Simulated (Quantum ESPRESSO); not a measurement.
# The valence band of KPF6 as photoemission sees it, part 3 of 14

Aim: the valence spectrum of KPF6 from He I to hard X-rays, and which orbitals make each feature.

Quantum ESPRESSO 7.5; DFT, LDA, plane waves, ultrasoft GBRV pseudopotentials, scalar-relativistic.

So far. Step 2 (The base run: self-consistent run): At this level the gap is 7.29 eV on the k-mesh of the self-consistent run, which can miss the band edges.

### 4. Projected DOS and spectra

projwfc.x splits the states by atom and shell, which the spectra need, since each shell has its own cross section.

The input, projwfc.in:

```
&projwfc
  prefix = 'pes'
  outdir = './tmp'
  filpdos = 'pes'
  ngauss = 0
  degauss = 0.00735
  DeltaE = 0.05
  Emin = -26.83
  Emax = 15.17
/
```

Command:

```bash
OMP_NUM_THREADS=1 mpirun -n 4 projwfc.x -nk 4 -in projwfc.in > projwfc.out
```

The log of the run:

```text
[banner, memory and clock lines left out]
Program PROJWFC v.7.5 starts

          URL

     ./tmp/pes.save/

     IMPORTANT: XC functional enforced from input :
     Exchange-correlation= PZ
                           (   1   1   0   0   0   0   0)
     Any further DFT definition will be discarded
     Please, verify this is what you really want

     G-vector sticks info

     Gaussian broadening (read from input): ngauss,degauss=   0    0.007350

     Calling projwave ....

  Problem Sizes
  natomwfc =           36
  nbnd     =           48
  nkstot   =           65
  npwx     =         3131
  nkb      =           84

     Atomic states used for projection
     (read from pseudopotential files):

     state #   1: atom   1 (K  ), wfc  1 (l=0 m= 1)
     state #   2: atom   1 (K  ), wfc  2 (l=1 m= 1)
     state #   3: atom   1 (K  ), wfc  2 (l=1 m= 2)
     state #   4: atom   1 (K  ), wfc  2 (l=1 m= 3)
     state #   5: atom   1 (K  ), wfc  3 (l=0 m= 1)
     state #   6: atom   1 (K  ), wfc  4 (l=1 m= 1)
     state #   7: atom   1 (K  ), wfc  4 (l=1 m= 2)
     state #   8: atom   1 (K  ), wfc  4 (l=1 m= 3)
     state #   9: atom   2 (P  ), wfc  1 (l=0 m= 1)
     state #  10: atom   2 (P  ), wfc  2 (l=1 m= 1)
     state #  11: atom   2 (P  ), wfc  2 (l=1 m= 2)
     state #  12: atom   2 (P  ), wfc  2 (l=1 m= 3)
     state #  13: atom   3 (F  ), wfc  1 (l=0 m= 1)
     state #  14: atom   3 (F  ), wfc  2 (l=1 m= 1)
     state #  15: atom   3 (F  ), wfc  2 (l=1 m= 2)
     state #  16: atom   3 (F  ), wfc  2 (l=1 m= 3)
     state #  17: atom   4 (F  ), wfc  1 (l=0 m= 1)
     state #  18: atom   4 (F  ), wfc  2 (l=1 m= 1)
     state #  19: atom   4 (F  ), wfc  2 (l=1 m= 2)
     state #  20: atom   4 (F  ), wfc  2 (l=1 m= 3)
     state #  21: atom   5 (F  ), wfc  1 (l=0 m= 1)
     state #  22: atom   5 (F  ), wfc  2 (l=1 m= 1)
     state #  23: atom   5 (F  ), wfc  2 (l=1 m= 2)
     state #  24: atom   5 (F  ), wfc  2 (l=1 m= 3)
     state #  25: atom   6 (F  ), wfc  1 (l=0 m= 1)
     state #  26: atom   6 (F  ), wfc  2 (l=1 m= 1)
     state #  27: atom   6 (F  ), wfc  2 (l=1 m= 2)
     state #  28: atom   6 (F  ), wfc  2 (l=1 m= 3)
     state #  29: atom   7 (F  ), wfc  1 (l=0 m= 1)
     state #  30: atom   7 (F  ), wfc  2 (l=1 m= 1)
     state #  31: atom   7 (F  ), wfc  2 (l=1 m= 2)
     state #  32: atom   7 (F  ), wfc  2 (l=1 m= 3)
     state #  33: atom   8 (F  ), wfc  1 (l=0 m= 1)
     state #  34: atom   8 (F  ), wfc  2 (l=1 m= 1)
     state #  35: atom   8 (F  ), wfc  2 (l=1 m= 2)
     state #  36: atom   8 (F  ), wfc  2 (l=1 m= 3)

 k =   0.0000000000  0.0000000000  0.0000000000
==== e(   1) =   -24.93751 eV ====
     psi = 0.981*[#   1]+0.009*[#   5]+0.003*[#   9]+0.001*[#  13]+0.001*[#  17]
          +0.001*[#  21]+0.001*[#  25]+0.001*[#  29]+0.001*[#  33]
    |psi|^2 = 1.000
==== e(   2) =   -23.25652 eV ====
     psi = 0.187*[#   9]+0.111*[#   5]+0.103*[#  13]+0.103*[#  17]+0.103*[#  21]
          +0.103*[#  25]+0.103*[#  29]+0.103*[#  33]+0.015*[#   1]+0.007*[#  20]
          +0.007*[#  32]+0.005*[#  15]+0.005*[#  23]+0.005*[#  27]+0.005*[#  35]
          +0.004*[#  14]+0.004*[#  18]+0.004*[#  22]+0.004*[#  26]+0.004*[#  30]
          +0.004*[#  34]+0.002*[#  16]+0.002*[#  24]+0.002*[#  28]+0.002*[#  36]

    |psi|^2 = 0.998
==== e(   3) =   -21.02456 eV ====
     psi = 0.169*[#  10]+0.135*[#  13]+0.135*[#  17]+0.135*[#  21]+0.135*[#  25]
          +0.135*[#  29]+0.135*[#  33]+0.004*[#   6]+0.003*[#  20]+0.003*[#  32]
          +0.002*[#  15]+0.002*[#  23]+0.002*[#  27]+0.002*[#  35]
    |psi|^2 = 0.998
==== e(   4) =   -20.93545 eV ====
     psi = 0.135*[#  13]+0.135*[#  17]+0.135*[#  21]+0.135*[#  25]+0.135*[#  29]
          +0.135*[#  33]+0.082*[#  11]+0.082*[#  12]+0.002*[#  14]+0.002*[#  18]
          +0.002*[#  22]+0.002*[#  26]+0.002*[#  30]+0.002*[#  34]+0.001*[#  20]
          +0.001*[#  32]+0.001*[#  15]+0.001*[#  23]+0.001*[#  27]+0.001*[#  35]

    |psi|^2 = 0.998
==== e(   5) =   -20.93545 eV ====
     psi = 0.135*[#  13]+0.135*[#  17]+0.135*[#  21]+0.135*[#  25]+0.135*[#  29]
          +0.135*[#  33]+0.082*[#  11]+0.082*[#  12]+0.002*[#  14]+0.002*[#  18]
          +0.002*[#  22]+0.002*[#  26]+0.002*[#  30]+0.002*[#  34]+0.001*[#  20]
          +0.001*[#  32]+0.001*[#  15]+0.001*[#  23]+0.001*[#  27]+0.001*[#  35]

    |psi|^2 = 0.998
==== e(   6) =   -20.06091 eV ====
     psi = 0.164*[#  13]+0.164*[#  17]+0.164*[#  21]+0.164*[#  25]+0.164*[#  29]
          +0.164*[#  33]+0.001*[#  20]+0.001*[#  32]
    |psi|^2 = 0.994
==== e(   7) =   -20.06091 eV ====
     psi = 0.164*[#  13]+0.164*[#  17]+0.164*[#  21]+0.164*[#  25]+0.164*[#  29]
          +0.164*[#  33]+0.001*[#  20]+0.001*[#  32]
    |psi|^2 = 0.994
==== e(   8) =    -8.63007 eV ====
     psi = 0.475*[#   3]+0.475*[#   4]+0.014*[#   7]+0.014*[#   8]+0.003*[#  19]
          +0.003*[#  31]+0.002*[#  16]+0.002*[#  24]+0.002*[#  28]+0.002*[#  36]

    |psi|^2 = 1.000
==== e(   9) =    -8.63007 eV ====
     psi = 0.475*[#   3]+0.475*[#   4]+0.014*[#   7]+0.014*[#   8]+0.003*[#  19]
          +0.003*[#  31]+0.002*[#  16]+0.002*[#  24]+0.002*[#  28]+0.002*[#  36]

    |psi|^2 = 1.000
==== e(  10) =    -8.61516 eV ====
     psi = 0.982*[#   2]+0.014*[#   6]
    |psi|^2 = 1.000
==== e(  11) =    -8.16346 eV ====
     psi = 0.206*[#   9]+0.062*[#  20]+0.062*[#  32]+0.047*[#  15]+0.047*[#  23]
          +0.047*[#  27]+0.047*[#  35]+0.041*[#   5]+0.034*[#  14]+0.034*[#  18]
          +0.034*[#  22]+0.034*[#  26]+0.034*[#  30]+0.034*[#  34]+0.028*[#  13]
          +0.028*[#  17]+0.028*[#  21]+0.028*[#  25]+0.028*[#  29]+0.028*[#  33]
          +0.016*[#  16]+0.016*[#  24]+0.016*[#  28]+0.016*[#  36]
    |psi|^2 = 0.993
==== e(  12) =    -5.31541 eV ====
     psi = 0.136*[#  10]+0.126*[#  20]+0.126*[#  32]+0.094*[#  15]+0.094*[#  23]
[...]
+0.002*[#  22]+0.002*[#  26]+0.002*[#  30]+0.002*[#  34]
    |psi|^2 = 0.992
==== e(  13) =    -4.86032 eV ====
     psi = 0.072*[#  11]+0.072*[#  12]+0.056*[#  14]+0.056*[#  18]+0.056*[#  22]
[...]
+0.017*[#  33]+0.006*[#   3]+0.006*[#   4]
    |psi|^2 = 0.991
==== e(  14) =    -4.86032 eV ====
     psi = 0.072*[#  11]+0.072*[#  12]+0.056*[#  14]+0.056*[#  18]+0.056*[#  22]
[...]
+0.017*[#  33]+0.006*[#   3]+0.006*[#   4]
    |psi|^2 = 0.991
==== e(  15) =    -3.47852 eV ====
     psi = 0.107*[#  14]+0.107*[#  18]+0.107*[#  22]+0.107*[#  26]+0.107*[#  30]
[...]
+0.014*[#  36]
    |psi|^2 = 0.977
==== e(  16) =    -3.36965 eV ====
     psi = 0.123*[#  19]+0.123*[#  31]+0.095*[#  16]+0.095*[#  24]+0.095*[#  28]
[...]
+0.027*[#  34]+0.013*[#  20]+0.013*[#  32]
[...]
+0.002*[#  20]+0.002*[#  32]
[...]
+0.029*[#  36]+0.003*[#  19]+0.003*[#  31]+0.003*[#   5]
[...]
+0.006*[#  16]+0.006*[#  24]+0.006*[#  28]+0.006*[#  36]
[...]
+0.002*[#  28]+0.002*[#  36]
[...]
psi = 0.010*[#   7]+0.010*[#   8]+0.003*[#  11]+0.003*[#  12]
[...]
psi = 0.008*[#  11]+0.008*[#  12]+0.002*[#   7]+0.002*[#   8]
[...]
+0.002*[#  12]
[...]
+0.001*[#  21]+0.001*[#  25]+0.001*[#  29]+0.001*[#  33]
[...]
+0.001*[#  27]+0.001*[#  35]
[...]
psi = 0.004*[#   6]+0.004*[#   9]
[...]
psi = 0.044*[#   6]+0.003*[#  10]
[...]
psi = 0.005*[#   7]+0.005*[#   8]
[...]
k =  -0.0000000000 -0.3104639578  0.0987724770
[...]
psi = 0.973*[#   1]+0.010*[#   7]+0.010*[#   8]
[...]
+0.002*[#  35]+0.001*[#   6]
[...]
+0.001*[#  27]+0.001*[#  35]
[...]
+0.002*[#  33]+0.002*[#  36]+0.001*[#  19]+0.001*[#  31]
[...]
+0.001*[#  31]
[...]
+0.001*[#   7]+0.001*[#   8]
[...]
+0.002*[#   7]+0.002*[#   8]
[...]
+0.002*[#   4]
[...]
+0.001*[#  10]
[...]
+0.002*[#  19]+0.002*[#  31]
[...]
+0.001*[#  35]+0.001*[#  36]
[...]
psi = 0.018*[#   7]+0.018*[#   8]+0.016*[#  11]+0.016*[#  12]
[...]
+0.001*[#  27]+0.001*[#  35]
[...]
psi = 0.013*[#  11]+0.013*[#  12]+0.001*[#  19]+0.001*[#  31]
[...]
+0.001*[#  36]
[...]
+0.003*[#   1]+0.002*[#   2]
[...]
psi = 0.001*[#   6]+0.001*[#   9]+0.001*[#  11]+0.001*[#  12]
[...]
psi = 0.005*[#   7]+0.005*[#   8]
[...]
psi = 0.032*[#   6]
[...]
k =  -0.0000000000 -0.4656959366  0.1481587155
[...]
+0.017*[#  33]
[...]
+0.001*[#   3]+0.001*[#   4]
[...]
+0.003*[#   8]
[...]
+0.001*[#  12]
[...]
psi = 0.003*[#  11]+0.003*[#  12]
[...]
psi = 0.030*[#   6]+0.005*[#  10]+0.002*[#  11]+0.002*[#  12]
[...]
psi = 0.002*[#  11]+0.002*[#  12]+0.001*[#   7]+0.001*[#   8]
[...]
psi = 0.024*[#   6]
[...]
k =   0.0000000000  0.6209279155 -0.1975449540
[...]
psi = 0.992*[#   1]+0.002*[#  11]+0.002*[#  12]
[...]
+0.002*[#  36]
[...]
+0.001*[#  34]
[...]
+0.003*[#   5]
[...]
psi = 0.121*[#   5]+0.004*[#  11]+0.004*[#  12]+0.001*[#  10]
[...]
psi = 0.400*[#   7]+0.400*[#   8]+0.006*[#   3]+0.006*[#   4]
[...]
psi = 0.006*[#   6]+0.002*[#   7]+0.002*[#   8]
[...]
psi = 0.002*[#  11]+0.002*[#  12]+0.002*[#  10]
[...]
psi = 0.003*[#  11]+0.003*[#  12]
[...]
k =  -0.1344348372 -0.0776159894  0.0987724770
[...]
+0.003*[#  20]+0.003*[#  32]
[...]
+0.028*[#  36]+0.003*[#  19]+0.003*[#  31]+0.002*[#   5]
[...]
+0.006*[#  16]+0.006*[#  24]+0.006*[#  28]+0.006*[#  36]
[...]
psi = 0.030*[#   7]+0.
[... cut ...]
067*[#  26]
[...]
+0.002*[#  29]+0.002*[#  33]+0.002*[#  19]+0.002*[#  31]
[...]
+0.004*[#  36]
[...]
+0.001*[#  30]+0.001*[#  34]
[...]
psi = 0.004*[#   7]+0.004*[#   8]+0.003*[#  11]+0.003*[#  12]
[...]
psi = 0.004*[#   7]+0.004*[#   8]+0.003*[#  11]+0.003*[#  12]
[...]
+0.002*[#  34]+0.001*[#   1]
[...]
+0.001*[#  28]+0.001*[#  36]
[...]
+0.001*[#  28]+0.001*[#  36]
[...]
psi = 0.010*[#   7]+0.010*[#   8]
[...]
psi = 0.010*[#   7]+0.010*[#   8]
[...]
+0.001*[#  34]
[...]
k =   0.0000000000  1.0866238522  0.0987724769
[...]
+0.002*[#  27]+0.002*[#  35]
[...]
+0.001*[#  35]
[...]
+0.163*[#  33]+0.001*[#  20]+0.001*[#  32]
[...]
+0.164*[#  33]+0.001*[#  20]+0.001*[#  32]
[...]
+0.002*[#  29]+0.002*[#  33]
[...]
+0.001*[#  15]+0.001*[#  23]+0.001*[#  27]+0.001*[#  35]
[...]
+0.002*[#  36]
[...]
+0.002*[#   3]+0.002*[#   4]+0.001*[#   5]
[...]
+0.001*[#   6]
[...]
+0.015*[#  33]+0.007*[#  10]+0.003*[#   5]
[...]
+0.015*[#  33]
[...]
+0.006*[#   4]+0.004*[#   7]+0.004*[#   8]+0.002*[#   6]
[...]
+0.007*[#   7]+0.007*[#   8]
[...]
+0.002*[#   8]
[...]
+0.002*[#  31]+0.001*[#   7]+0.001*[#   8]
[...]
==== e(  19) =    -2.17565 eV ====
     psi = 0.094*[#  20]+0.094*[#  32]+0.071*[#  15]+0.071*[#  23]+0.071*[#  27]
[...]
+0.002*[#  29]+0.002*[#  33]+0.001*[#  19]+0.001*[#  31]
    |psi|^2 = 0.978
==== e(  20) =    -1.56092 eV ====
     psi = 0.144*[#  14]+0.144*[#  18]+0.144*[#  22]+0.144*[#  26]+0.144*[#  30]
[...]
+0.001*[#  25]+0.001*[#  29]+0.001*[#  33]+0.001*[#   1]
    |psi|^2 = 0.995
==== e(  21) =    -1.19682 eV ====
     psi = 0.115*[#  19]+0.115*[#  31]+0.086*[#  16]+0.086*[#  24]+0.086*[#  28]
[...]
+0.030*[#  35]+0.001*[#  20]+0.001*[#  32]
    |psi|^2 = 0.992
==== e(  22) =    -1.19452 eV ====
     psi = 0.107*[#  19]+0.107*[#  31]+0.081*[#  16]+0.081*[#  24]+0.081*[#  28]
[...]
+0.029*[#  35]+0.003*[#  20]+0.003*[#  32]+0.003*[#   7]+0.003*[#   8]

    |psi|^2 = 0.994
==== e(  23) =    -0.83016 eV ====
     psi = 0.151*[#  19]+0.151*[#  31]+0.116*[#  16]+0.116*[#  24]+0.116*[#  28]
          +0.116*[#  36]+0.046*[#  15]+0.046*[#  23]+0.046*[#  27]+0.046*[#  35]
          +0.011*[#  20]+0.011*[#  32]+0.003*[#  14]+0.003*[#  18]+0.003*[#  22]
          +0.003*[#  26]+0.003*[#  30]+0.003*[#  34]
    |psi|^2 = 0.996
==== e(  24) =    -0.81207 eV ====
     psi = 0.112*[#  20]+0.112*[#  32]+0.089*[#  15]+0.089*[#  23]+0.089*[#  27]
          +0.089*[#  35]+0.045*[#  16]+0.045*[#  24]+0.045*[#  28]+0.045*[#  36]
          +0.030*[#  14]+0.030*[#  18]+0.030*[#  22]+0.030*[#  26]+0.030*[#  30]
          +0.030*[#  34]+0.022*[#  19]+0.022*[#  31]+0.005*[#   6]
    |psi|^2 = 0.994
==== e(  25) =    -0.72320 eV ====
     psi = 0.103*[#  20]+0.103*[#  32]+0.086*[#  15]+0.086*[#  23]+0.086*[#  27]
          +0.086*[#  35]+0.052*[#  16]+0.052*[#  24]+0.052*[#  28]+0.052*[#  36]
          +0.035*[#  19]+0.035*[#  31]+0.028*[#  14]+0.028*[#  18]+0.028*[#  22]
          +0.028*[#  26]+0.028*[#  30]+0.028*[#  34]
    |psi|^2 = 0.995
==== e(  26) =     0.04708 eV ====
     psi = 0.166*[#  19]+0.166*[#  31]+0.124*[#  16]+0.124*[#  24]+0.124*[#  28]
          +0.124*[#  36]+0.042*[#  15]+0.042*[#  23]+0.042*[#  27]+0.042*[#  35]

    |psi|^2 = 0.999
==== e(  27) =     0.19950 eV ==
```

Run time: 2.4 s. Hardware: 4 MPI ranks of Intel Xeon Platinum 8375C at 2.90GHz (Ice Lake), shared host.

This step gave:

| Quantity | Value |
| --- | --- |
| zero of energy | valence-band maximum |
| gap from the DOS mesh | 7.288 eV |
| share of occupied states in no projected shell | 0.0069 of the occupied states in the window |

The DOS has structure finer than the step of the table below, so its rows give means over 1 eV, whole bins alone (the curve runs from -25.5 to 14.9 eV). Peaks (eV: height): total -21.3: 28.4, -20.3: 17.3, -8.9: 28, -1.3: 19.2; F 2p -5.4: 9.45, -3.6: 12.4, -1.3: 18.9, -0.3: 14.2; K 3p -8.9: 26.9; F 2s -23.5: 6.63, -21.3: 22.5, -20.3: 16.9; P 3p -21.3: 4.74, -5.4: 1.73, 14.4: 4.04.

The DOS by E, zero at the valence-band maximum; means over each step; 7 of 9 lines; values in states/eV/cell:

```tsv
E (eV)	total	F 2p	K 3p	F 2s	P 3p	P 3s	K 4p
-24	0.707	0.0490	8.6e-5	0.449	3.0e-5	0.136	0.0580
-23	1.29	0.0898	1.6e-4	0.824	6.0e-5	0.249	0.105
-22	0.0454	8.9e-4	0	0.0353	0.00749	6.3e-6	0.00119
-21	6.05	0.123	8.0e-4	4.82	0.995	6.1e-4	0.0753
-20	3.91	0.0378	9.3e-4	3.82	9.1e-4	4.5e-4	0.0248
-19	0	0	0	0	0	0	0
-18	0	0	0	0	0	0	0
-17	0	0	0	0	0	0	0
-16	0	0	0	0	0	0	0
-15	0	0	0	0	0	0	0
-14	0	0	0	0	0	0	0
-13	0	0	0	0	0	0	0
-12	0	0	0	0	0	0	0
-11	0	0	0	0	0	0	0
-10	0	0	0	0	0	0	0
-9	6.01	0.166	5.74	0.0210	0.00358	0.0302	0.0362
-8	2.00	1.04	0.141	0.392	4.3e-4	0.378	0.0163
-7	0	0	0	0	0	0	0
-6	0.588	0.444	0	0.0479	0.0802	2.3e-5	0.00853
-5	5.41	4.05	0	0.496	0.757	2.6e-4	0.0486
-4	2.28	2.17	0	0.00260	0.00112	1.5e-4	0.0275
-3	7.03	6.73	0	0.0411	0.00666	1.8e-4	0.0741
-2	3.70	3.54	0	0.0193	0.00769	1.9e-4	0.0639
-1	9.27	9.13	0	0.00898	0.00684	3.9e-4	0.0671
0	5.71	5.70	0	0.00215	0.00133	9.2e-5	0.00391
1	0	0	0	0	0	0	0
2	0	0	0	0	0	0	0
3	0	0	0	0	0	0	0
4	0	0	0	0	0	0	0
5	0	0	0	0	0	0	0
6	0	0	0	0	0	0	0
7	0.0279	0.00246	0	0.00559	6.5e-5	0.00397	0.00151
8	0.391	0.0539	0	0.0722	0.00315	0.0656	0.0620
9	1.28	0.311	0	0.168	0.00843	0.396	0.215
10	1.62	0.284	0	0.0702	0.0478	0.360	0.136
11	3.52	0.191	0	0.136	0.205	0.136	0.810
12	6.17	0.185	0	0.0974	0.332	0.125	0.680
13	4.30	0.127	0	0.0782	0.244	0.0311	0.852
14	4.21	0.617	0	0.229	1.67	0.0140	0.533
```

Sums over each group's atoms; a table of it gives point samples, which can step over narrow peaks. Table of DOS of the group by E, zero at the valence-band maximum; 7 of 8 lines; values in states/eV:

```tsv
E (eV)	F3: F 2p	K1: K 3p	F3: F 2s	P2: P 3p	P2: P 3s	K1: K 4p	K1: K 4s
-22	0	0	0	0	0	0	0
-20	0.00147	0	0.131	2.4e-5	4.4e-6	3.4e-4	2.4e-5
-18	0	0	0	0	0	0	0
-16	0	0	0	0	0	0	0
-14	0	0	0	0	0	0	0
-12	0	0	0	0	0	0	0
-10	0	0	0	0	0	0	0
-8	2.82	0.378	1.08	0.00132	1.02	0.0425	0.0174
-6	1.6e-4	0	0	2.9e-5	0	1.9e-6	1.8e-6
-4	0.0300	0	3.8e-5	1.1e-5	3.1e-6	2.7e-4	3.9e-4
-2	0.283	0	0.00156	0.00119	1.3e-5	0.00527	0.0112
0	5.24	0	0.00135	8.1e-4	1.9e-5	0.00322	2.8e-4
2	0	0	0	0	0	0	0
4	0	0	0	0	0	0	0
6	0	0	0	0	0	0	0
8	0.0616	0	0.0938	0.00370	0.0769	0.0737	0.179
10	0.0477	0	0.0110	0.0147	0.0563	0.0193	0.115
12	0.198	0	0.0906	0.363	0.127	0.601	0.335
14	0.532	0	0.217	1.46	0.0171	0.517	0.0360
```

Simulated valence spectra by photon energy, shown to 13 eV, since a deeper line would dwarf them at some energies; the 100 % can be that line's tail at the edge; this run's widths, added to any smearing of the DOS itself: Gaussian 0.35 eV, Lorentzian 0.2 eV plus 0.08 an eV of depth. Table of intensity by binding energy, zero at the valence-band maximum; values in % of the maximum within 13 eV:

```tsv
binding energy (eV)	21.2 eV	60 eV	250 eV	1486.7 eV	5950 eV
-1	2.64	2.69	2.92	1.90	1.62
0	48.0	48.0	48.0	22.7	10.9
1	74.4	74.5	74.5	35.2	17.0
2	28.9	29.0	29.5	15.2	9.09
3	44.1	44.3	45.1	23.2	13.7
4	18.6	18.9	20.1	12.2	9.25
5	26.6	27.7	34.3	31.5	35.0
6	8.82	9.59	13.0	13.5	15.4
7	2.02	3.78	8.00	12.7	16.0
8	-	9.46	25.7	46.6	60.8
9	-	7.84	49.7	94.8	94.2
10	-	1.87	9.70	18.4	19.5
11	-	0.858	3.58	6.95	8.36
12	-	0.579	2.20	4.51	6.17
```

Maxima picked by a test of local sharpness, so broad peaks and shoulders can be missing; peaks within 0.45 eV of a curve's cut are left out. Valence peaks, by row:

```tsv
photon energy (eV)	binding energy (eV)	height (% of the maximum within 13 eV)	main shell	its share (%)
21.2	5.234	32.65	F 2p	96.68
21.2	3.384	53.27	F 2p	99.89
21.2	1.284	100	F 2p	99.96
21.2	0.2342	73.39	F 2p	99.98
60	8.034	9.551	F 2p	72.3
60	5.234	33.89	F 2p	93.53
60	3.384	53.42	F 2p	99.6
60	1.284	100	F 2p	99.86
60	0.2342	73.38	F 2p	99.91
250	20.93	40.85	F 2s	94.38
250	8.884	52.49	K 3p	90.72
250	5.234	42.06	F 2p	74.85
250	3.384	54.11	F 2p	97.67
250	1.284	100	F 2p	99.2
250	0.2342	73.25	F 2p	99.41
1487	24.98	45.88	K 3s	71.19
1487	20.93	109.3	F 2s	95.87
1487	8.884	100	K 3p	92.44
1487	5.234	38.71	F 2s	49.62
1487	3.384	27.17	F 2p	88.75
1487	1.284	47.25	F 2p	95.78
1487	0.2342	34.28	F 2p	96.92
5950	25.03	124.8	K 3s	82.49
5950	20.93	184.5	F 2s	94.96
5950	8.834	100	K 3p	86.42
5950	5.234	43.05	F 2s	74.59
5950	3.384	15.19	F 2p	68.89
5950	2.784	14.09	F 2p	60.22
5950	1.284	22.85	F 2p	85.97
5950	0.2342	16.07	F 2p	89.71
```

The intensity has structure finer than the step of the table below, so its rows give means over 2 eV, whole bins alone (the curve runs from -25.5 to 1.44 eV). Peaks (eV: height): P K-beta -21.3: 64.9, -5.3: 100.0; P K-beta, E along x -21.3: 65.1, -5.3: 100; P K-beta, E along y -21.3: 65.1, -5.3: 100; P K-beta, E along z -21.3: 64.7, -5.3: 99.9; P L2,3 -23.5: 50.0, -8.0: 99.6.

Shapes are the site's partial DOS without matrix elements, which overweights lines from ligand s bands. Intensity against emission energy less the core level's binding energy, zero at the valence-band maximum; means over each step; 7 of 9 lines; values in % of the unpolarised maximum:

```tsv
emission energy less the core level's binding energy (eV)	P K-beta	P K-beta, E along x	P K-beta, E along y	P K-beta, E along z	P L2,3	F K	F K, E along x
-24	11.6	11.6	11.6	11.7	37.4	0.446	0.453
-22	47.0	47.0	47.0	47.1	20.9	0.571	0.583
-20	35.3	35.6	35.6	34.9	4.58	0.430	0.439
-18	8.43	8.48	8.48	8.35	1.94	0.196	0.198
-16	3.46	3.48	3.48	3.44	1.23	0.189	0.190
-14	2.09	2.10	2.10	2.08	1.14	0.255	0.254
-12	1.76	1.77	1.77	1.73	1.77	0.430	0.428
-10	2.34	2.41	2.41	2.19	9.70	1.42	1.40
-8	5.74	5.88	5.88	5.47	65.6	5.80	5.76
-6	55.3	55.8	55.8	54.1	7.24	16.7	16.5
-4	32.6	31.6	31.6	34.5	1.46	36.5	36.7
-2	5.12	5.02	5.02	5.33	0.764	66.0	66.3
0	1.91	1.85	1.85	2.02	0.436	46.7	46.4
```

(Continued in part 4 of 14.)

[Logs are printed without paths, hosts, clocks, repeated set-up lines and the standing remarks that a program may print on its own settings, such as how far it seeks lower states.]

[Hosts, paths, dates, database ids (printed as entryN), source tags and the programs' standing remarks are cut or masked in the printed files.]

[Maps of the electrostatic potential energy from the unnamed code leave out the sawtooth potential of an applied field or a dipole correction, so their vacuum need not be flat; work functions include it.]

[Peak lists hold at most the 14 tallest peaks of each spectrum; further lines can be left out.]
